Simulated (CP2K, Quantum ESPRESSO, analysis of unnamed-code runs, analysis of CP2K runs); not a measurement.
# Where K_i (8-fold void) puts its levels in KCl (Fm-3m) (CP2K), part 2 of 2

Question: at which Fermi levels does K_i (8-fold void) in KCl (Fm-3m) change its charge? Model: a cell of 64 host atoms with 1 K put in.

CP2K 2026.2; CP2K Gaussian and plane waves DFT, PBEsol, SR-DZVP basis, GTH potentials; charged supercells in a uniform background, point-charge correction with alignment at far sites; energies and band edges count from a defect-free reference that was run again at each level.

So far. Step 2 (Band edges): The gap at this level is 5.01 eV.

## Step 3: Relaxing each charge state (continued)

Level of this step: CP2K Gaussian and plane waves DFT, PBEsol, SR-DZVP basis, GTH potentials; relaxation of all atoms of a defect supercell (CP2K).

Energies on the run's own zero. States near gap, by row:

| spin | k | band | energy (eV) | filled by count |
| --- | --- | --- | --- | --- |
| up | 0 | 257 | -0.0928 | 1 |
| up | 0 | 258 | 0.0363 | 1 |
| up | 0 | 259 | 0.0371 | 1 |
| up | 0 | 260 | 0.0379 | 1 |
| up | 0 | 261 | 4.941 | 1 |
| up | 0 | 262 | 6.209 | 0 |
| up | 0 | 263 | 6.316 | 0 |
| up | 0 | 264 | 6.318 | 0 |
| up | 0 | 265 | 6.32 | 0 |
| down | 0 | 256 | -0.0892 | 1 |
| down | 0 | 257 | -0.089 | 1 |
| down | 0 | 258 | 0.0392 | 1 |
| down | 0 | 259 | 0.0399 | 1 |
| down | 0 | 260 | 0.0407 | 1 |
| down | 0 | 261 | 5 | 0 |
| down | 0 | 262 | 6.269 | 0 |
| down | 0 | 263 | 6.375 | 0 |
| down | 0 | 264 | 6.377 | 0 |

Valence density in the ac plane at fractional y = 0.625, through the centre, with atoms of K within 0.45 Å of it. It is the smooth field of the valence electrons, not physical close to the nuclei.

Ten steps, logarithmic in the rise over the least value, from '0' (0.0 e/Å³) to '9' (2.9 e/Å³), each cell a mean:
```
22110012222100011211100112221100112
11100001111000001110000001111000011
00000000000000000000000000000000000
10000000110000000000000000000000000
21100011221100011111000011111000011
22110012222100012222100112221100122
22110012222100012222100112221100112
11100001111000011111000011111000011
00000000000000000000000000000000000
10000000110000000110000001110000001
21100011221100011221100011211000012
22110012222100112222100112221100122
22110012222100012221100112221100112
11000001111000001111000001111000011
00000000000000000000000000000000000
10000000110000000000000000000000000
21100011221100011111000011111000011
22110112222100011221111112221100112
22110012222100011222344322211000112
11100001111000001124799852110000011
00000000000000000136999973100000000
10000000000000000125999963100000000
21100011111100011123577642111000011
22110012222100012222222222221100112
```
Columns run along a (12.6 Å), rows up along c (12.6 Å). Atoms in or near the plane, at fractional coordinates: K at (0.62, 0.13).

Electrostatic potential energy in the ac plane at fractional y = 0.625, through the centre, with atoms of K within 0.45 Å of it. With pseudopotentials it is smooth inside the atoms' cores, unlike the true potential.

Ten even steps from '0' (0.4 eV) to '9' (6.4 eV), each cell a mean:
```
78899998778899988877777777888999987
89999999889999998888999998889999998
99999999999999999999999999999999999
99999999999999999999999999999999999
88999998888999998888999998889999998
77899988778999987778999987778999987
78899988778999988778999987778999987
88999998889999999899999998889999998
99999999999999999999999999999999999
99999999999999999999999999999999999
88999998888999998889999998889999998
77899987778999988778999987778999987
78899988778999988778999988788999987
89999999999999998889999999899999999
99999999999999999999999999999999999
99999999999999999999999999999999999
88999998888999988888888888888999988
77899998778899988777666677788999887
78899998778999988764211135678999987
89999999999999988630000002678999999
99999999999999987520000001578999999
99999999999999987620000001578999999
88999998888999988641000014678999998
77899988778899988765433456778999987
```
Columns run along a (12.6 Å; values clipped at the 3rd and 97th percentile), rows up along c (12.6 Å). Atoms in or near the plane, at fractional coordinates: K at (0.62, 0.13).

The states that were run, at the zone centre alone, on 1 thread of Arm Neoverse V2, shared host:

| charge | moment (μB) | outcome | structures computed | largest displacement of a host atom from its site (Å) | lowest empty less highest filled level (eV) |
| --- | --- | --- | --- | --- | --- |
| +1 | 0 | converged | 6 | 0.46 | 4.96 |
| −1 | 0 | converged | 7 | 0.49 | 1.27 |
| 0 | 1 | converged | 7 | 0.48 | 0.06 |

Against the host's sites the lattice moves most at charge −1 (0.49 Å); the smallest move among the states is 0.46 Å.

## Step 4: Corrections and levels

A charged cell interacts with its images and the background. The point-charge term, screened by the static dielectric constant, takes that out, and the potential far from the defect is aligned with the host's. Chemical potentials: Cl (Cl2 molecule) and K (bcc), run alike.

By state, in eV; the first energy still holds the atoms taken out or put in:

| charge | moment (μB) | energy over the host, electrons at the valence top | point-charge term | potential shift at far sites | its spread | correction |
| --- | --- | --- | --- | --- | --- | --- |
| −1 | 0 | -759.808 | 0.307 | 0.285 | 0.033 | 0.022 |
| 0 | 1 | -764.867 | 0.000 | - | - | 0.000 |
| +1 | 0 | -769.946 | 0.307 | 0.097 | 0.008 | 0.405 |

Potentials at atomic sites for charge −1, some of the atoms; distances and the model charge refer to the site on which the defect was built:

| atom | distance from that site (Å) | potential less the host's (eV) | point-charge model (eV) |
| --- | --- | --- | --- |
| Cl55 | 2.827 | -0.213 | 0.370 |
| K51 | 3.200 | -0.394 | 0.264 |
| K19 | 5.244 | 0.223 | -0.013 |
| K34 | 5.260 | 0.221 | -0.013 |
| Cl23 | 5.264 | 0.030 | -0.013 |
| Cl39 | 5.287 | 0.039 | -0.015 |
| Cl45 | 6.838 | 0.146 | -0.104 |
| Cl29 | 6.855 | 0.162 | -0.104 |
| K44 | 6.895 | 0.170 | -0.106 |
| K28 | 6.903 | 0.168 | -0.106 |
| K11 | 8.153 | 0.198 | -0.150 |

Over the charge states the far sites scatter by a standard deviation of up to 0.03 eV about the model once its mean shift is taken off, which is the uncertainty of the alignment.

Limit set by the element alone; other compounds of these elements are not counted. Chemical potentials from the elements' reference states: Cl 0.00 eV, K -4.10 eV. Formation energies (Cl-rich), with the Fermi level at the valence top and at the conduction bottom (gap 5.01 eV):

| charge | at valence top (eV) | at conduction bottom (eV) | correction included (eV) |
| --- | --- | --- | --- |
| +1 | 1.55 | 6.56 | 0.40 |
| 0 | 6.22 | 6.22 | 0.00 |
| −1 | 11.30 | 6.29 | 0.02 |

| Fermi level (eV) | lowest formation energy (eV) |
| --- | --- |
| 0.00 | 1.55 |
| 0.46 | 2.00 |
| 0.91 | 2.46 |
| 1.37 | 2.92 |
| 1.82 | 3.37 |
| 2.28 | 3.83 |
| 2.74 | 4.29 |
| 3.19 | 4.74 |
| 3.65 | 5.20 |
| 4.10 | 5.65 |
| 4.56 | 6.11 |
| 5.01 | 6.22 |

Limit set by the element alone; other compounds of these elements are not counted. Chemical potentials from the elements' reference states: K 0.00 eV, Cl -4.10 eV. Formation energy by charge state (K-rich; gap 5.01 eV):

| charge | at valence top (eV) | at conduction bottom (eV) | correction included (eV) |
| --- | --- | --- | --- |
| +1 | -2.56 | 2.46 | 0.40 |
| 0 | 2.12 | 2.12 | 0.00 |
| −1 | 7.20 | 2.19 | 0.02 |

```tsv
Fermi level (eV)	lowest formation energy (eV)
0.00	-2.56
0.46	-2.10
0.91	-1.64
1.37	-1.19
1.82	-0.73
2.28	-0.28
2.74	0.18
3.19	0.64
3.65	1.09
4.10	1.55
4.56	2.00
5.01	2.12
```

So at this level: (+1/0) at 4.67 eV (5.08 without the correction) and (0/−1) at 5.08 eV (5.06 without the correction), in a gap of 5.01 eV. (0/−1) lies outside the gap, so the charge beyond is not the lowest at any Fermi level in the gap, within the error of the correction. Before or after the correction (+1/0) lies near a band edge or past it: the carrier may then sit in a band, where the correction doesn't apply, so this need not be the level of a bound state. At charge 0, 22 % of the majority spin lies within 4 Å of the centre, against 15 % for an even spread, which points to a carrier spread as in a band; the levels next to it are then no levels of a bound state. At the zone centre alone a defect band is sampled at one point, which in cells of this size can move these levels by tenths of an eV or more.

The charge transition levels (eV, zero at the valence-band top of the host):

|  | conduction bottom | valence top |
| --- | --- | --- |
| K_i (8-fold void) | 5.01 | 0.00 |

|  | level | energy (eV) |
| --- | --- | --- |
| K_i (8-fold void) | (+1/0) | 4.67 |
| K_i (8-fold void) | (0/−1) | 5.08 |

## Step 5: What came out

| Quantity | Value |
| --- | --- |
| gap of the host (CP2K, PBEsol) | 5.01 eV |
| level (plus 1/0), CP2K, PBEsol, SR-DZVP, Γ | 4.67 eV above the valence top, near a band edge before or after the correction |
| level (0/minus 1), CP2K, PBEsol, SR-DZVP, Γ | 5.08 eV above the valence top, near a band edge before or after the correction |

In words: At the level trusted most (CP2K, PBEsol, SR-DZVP, Γ) the charge changes at 4.67 eV (+1/0) above the valence top, in a gap of 5.01 eV. Without the point-charge correction (+1/0) would lie near a band edge or past it, so the depth rests on a correction that holds for a bound carrier alone. At charge 0, 22 % of the majority spin on the atoms lies within 4 Å of the centre, against 15 % for an even spread over the atoms of the kind that holds most of it, so that carrier is spread as in a band, and the levels next to it are no levels of a bound state. Of the charges placed (−1, 0 and +1), the lowest changes at 4.67 eV (+1/0) above the valence top, in a gap of 5.01 eV. (+1/0) and (0/−1) reach a band edge before or after the correction; the carrier may then sit in a band, where the point-charge correction doesn't apply and the value depends on how these k-points fill the band, which is not corrected here. Run too, but set aside: CP2K, HSE06, UZH-DZVP, ADMM, Γ (with potassium this set-up gives total energies about 60 eV a K atom above the first level, unlike all other elements run alike, and the cause was not found). CP2K warns that the screened exchange reaches further than half the cell and that total energies may suffer; neither this nor the small auxiliary basis was tested against a larger cell or plane waves, so the hybrid's gap and levels are rough. The formation energy turns negative for some Fermi levels (K-rich), which would push the Fermi level away from there. Only the charges −1, 0 and +1 were placed; others may be stable too. Limits: sampling at the zone centre alone can move energies of charged and open-shell states by tenths of an eV or more in cells of this size; PBEsol makes the gap too small and tends to spread out bound carriers; where a gas molecule sets a chemical potential or the host's formation energy, its binding is uncorrected.

[Logs are printed without paths, hosts, clocks, repeated set-up lines and the standing remarks that a program may print on its own settings, such as how far it seeks lower states.]

[Hosts, paths, dates, database ids (printed as entryN), source tags and the programs' standing remarks are cut or masked in the printed files.]

[For some hosts the program warned that the k-mesh of the response run may be too coarse for force constants and the static dielectric constant; such warnings are not shown here.]

[Charge tables in the logs are Mulliken or Hirshfeld populations, whose sizes and signs can differ; where basis functions stand at a vacancy, SIESTA counts their charge against the missing atom's valence.]

[In relaxation paths of CP2K, step 0 can be the structure after the first move, since the trajectory file begins there, and the last row can be the final structure solved once more.]

[This study's Quantum ESPRESSO runs used version 7.5.]
